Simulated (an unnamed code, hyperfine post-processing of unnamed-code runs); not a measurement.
# Hyperfine shifts in VO2 (Paramontroseite) from spin-polarised DFT, part 2 of 2

Wanted: contact shifts and dipolar anisotropies of 17O in paramagnetic VO2 (Paramontroseite) at 320 K.

DFT, PBEsol+U, plane-wave PAW, default files, collinear spin, scalar-relativistic.

So far. Step 2 (The ferromagnetic state): Spin density in the ac plane at fractional y = 0.250, with atoms of V and O within 0.2 Å of it.

In doubt: warnings of the run leave room for a lower electronic state (unnamed code), so energies may not be the lowest and differences between runs may mislead.

## (3) Reversing single moments

Above the ordering point the moments are not free: their couplings set the Weiss constant, which scales every shift. Reversing one ion measures these couplings, and shows at once how much of each shift that ion sends.

Contents of input.yaml:

```yaml
crystal:
  lattice:
    - [9.39, 0.0, 0.0]
    - [0.0, 2.93, 0.0]
    - [0.0, 0.0, 4.89]
  atoms:
    - { symbol: V, position: [0.639296591, 0.25, 0.4662168697], spin: -0.9 }
    - { symbol: V, position: [0.360703409, 0.75, 0.5337831303], spin: 0.9 }
    - { symbol: V, position: [0.860703409, 0.75, 0.9662168697], spin: 0.9 }
    - { symbol: V, position: [0.139296591, 0.25, 0.0337831303], spin: 0.9 }
    - { symbol: O, position: [0.4620467167, 0.25, 0.6907196031] }
    - { symbol: O, position: [0.5379532833, 0.75, 0.3092803969] }
    - { symbol: O, position: [0.0379532833, 0.75, 0.1907196031] }
    - { symbol: O, position: [0.9620467167, 0.25, 0.8092803969] }
    - { symbol: O, position: [0.2742798272, 0.25, 0.3216231504] }
    - { symbol: O, position: [0.7257201728, 0.75, 0.6783768496] }
    - { symbol: O, position: [0.2257201728, 0.75, 0.8216231504] }
    - { symbol: O, position: [0.7742798272, 0.25, 0.1783768496] }
magnetization:
  spin_polarized: true
kpoints:
  mp_grid: { grid: [3, 7, 4] }
scf:
  lower_state_search: "off"
  occupations: { method: fermi_dirac, width: 0.02 }
hamiltonian:
  xc: pbesol
  hubbard: [{ species: V, l: d, u_eff: 3.25 }]
output:
  efg:
    contact_densities: true
    quadrupole_moments_barn: { V: -0.052, O: -0.02558 }
  forces: false
```

Run with:

```sh
> dft run input.yaml --threads 4 --pin off --max-ram 8192MiB --backend cpu --events-out ev --progress --plain --runs-dir out
```

Output:

```text
[a pick of lines, long numbers rounded; other set-up, energy and force rows are left out]
[...]
atom   1  V  V_zz =   +11.954618   η = 0.1574   by run symmetry: allowed   C_q = -15.0312 MHz
[...]
atom   2  V  V_zz =   +11.185016   η = 0.0973   by run symmetry: allowed   C_q = -14.0635 MHz
[...]
atom   3  V  V_zz =   +11.859240   η = 0.1503   by run symmetry: allowed   C_q = -14.9113 MHz
[...]
atom   4  V  V_zz =   +11.154726   η = 0.0883   by run symmetry: allowed   C_q = -14.0254 MHz
[...]
atom   5  O  V_zz =    -2.637447   η = 0.4805   by run symmetry: allowed   C_q = +1.6313 MHz
[...]
atom   6  O  V_zz =    -2.777874   η = 0.4068   by run symmetry: allowed   C_q = +1.7182 MHz
[...]
atom   7  O  V_zz =    -2.492607   η = 0.4658   by run symmetry: allowed   C_q = +1.5417 MHz
[...]
atom   8  O  V_zz =    -2.619292   η = 0.3804   by run symmetry: allowed   C_q = +1.6201 MHz
[...]
atom   9  O  V_zz =    -2.646607   η = 0.5741   by run symmetry: allowed   C_q = +1.6370 MHz
[...]
atom  10  O  V_zz =    -3.314905   η = 0.5662   by run symmetry: allowed   C_q = +2.0503 MHz
[...]
atom  11  O  V_zz =    -2.661116   η = 0.5963   by run symmetry: allowed   C_q = +1.6460 MHz
[...]
atom  12  O  V_zz =    -3.284117   η = 0.5803   by run symmetry: allowed   C_q = +2.0313 MHz
[...]
Occupation matrices written to <dir>
```

Run time: 36 s. Hardware: 4 threads of Arm Neoverse V1, shared host; peak memory 0.76 GiB.

The parallel state has -16023.6432 eV at zero smearing. Each flip reverses one ion with all its periodic images. It gives an energy and, by half the change of the contact field, the share of that set of ions in each shift at 320 K (ppm; atoms of one site can get unlike shares):

```csv
atom reversed,energy (eV),change (meV),O(1),O(2)
V1,-16023.5279,115.3,-943 / -558 / -110 / 217,-1960 / -1780 / 5.7 / 284
```

In mean-field theory Θ = ΔE (S + 1) / (6 S k_B): Θ = 669 K. Couplings between an ion and its own images are missing, and in this cell images lie no farther than 1.2 times the shortest distance between magnetic ions, so couplings that may matter are lost and this Θ is not relied on. Θ = 0 is used for the shifts.

## (4) Other levels of theory

Spin transfer to the ligands hangs on how far the functional delocalises the open shell, so other levels show how much the fields depend on it.

Contact fields (T) with all moments parallel; times on 4 threads of Arm Neoverse V1, shared host.

```csv
level,moment (μB),time,O(1),O(2)
PBEsol +U V 3.25 eV,4.00,18 s,-0.666,-1.65
PBEsol +U V 1 eV (gap closed),4.00,12 s,-0.588,-1.45
LDA +U V 4 eV (in doubt) (gap closed),4.00,25 s,-1.44,-2.43
```

## (5) Shifts at temperature

The shift is δ = B · g μB (S + 1) / (3 k_B (T − Θ)) with g = 2; at 320 K and Θ = 0 K one tesla gives 2099 ppm. The anisotropy is a sum over point dipoles on the V ions, scaled alike; on atoms bound to V, spin in their own p shell adds an anisotropy that this leaves out.

```csv
site,nucleus,δ_iso (ppm),reduced anisotropy (ppm),asymmetry
O(1),17O,-1400,-341,0.11
O(2),17O,-3460,-798,0.85
```

The reduced anisotropy is δ_zz − δ_iso, with zz the principal value farthest from δ_iso. The Weiss constant adds its own doubt: exchange couplings from semilocal functionals with a U can miss even their sign, and a Θ lower by 100 K would lower every shift by 24 %.

## (6) What came out

| Item | Value |
| --- | --- |
| spin of V | 0.50 |
| Weiss constant, mean field (rough, not used) | 669 K |
| 17O contact shift at 320 K, Θ = 0 K | -1400, -3460 ppm |

At 320 K the V moments shift 17O on O(1) by -1400 ppm and 17O on O(2) by -3460 ppm, scaled with a pure Curie law. No measured Weiss constant is at hand, and the one from single flips is too rough to scale with, so the shifts are given for a pure Curie law; the couplings found are strong, so their size is uncertain by a factor of two or more. The flip reverses only 2 of the 4 nearest couplings; if all are alike and farther ones are small, Θ would be near 1338 K, too near or above this temperature for the scaling to hold. 2 further runs of this session (trial settings, or flips that did not finish) are not shown. All this holds only well above the ordering temperature and the strongest exchange, neither of which is computed. The orbital (chemical) shift and the pseudocontact shift from g anisotropy are not included. The moment is taken as spin only; V in this state can carry an orbital part, which tends to lower the real effective moment. Couplings this strong may order the moments above this temperature, where no paramagnetic shift is seen. For anions bound to the magnetic ion the point-dipole anisotropy lacks the spin in their own p orbitals, and their lines are broad and relax fast. On O(1) and O(2) total and valence fields differ by over a quarter of the total (by up to 1.1 times the total); that core part hangs on the functional and on the program's treatment of the cores, and where it exceeds the total neither size nor sign of the shift is settled. The dipole sum is for a spherical crystallite; bulk susceptibility, which broadens real lines, and quadrupolar couplings are left out.

[Logs are printed without paths, hosts, clocks, repeated set-up lines and the standing remarks that a program may print on its own settings, such as how far it seeks lower states.]

[Hosts, paths, dates, database ids (printed as entryN), source tags and the programs' standing remarks are cut or masked in the printed files.]
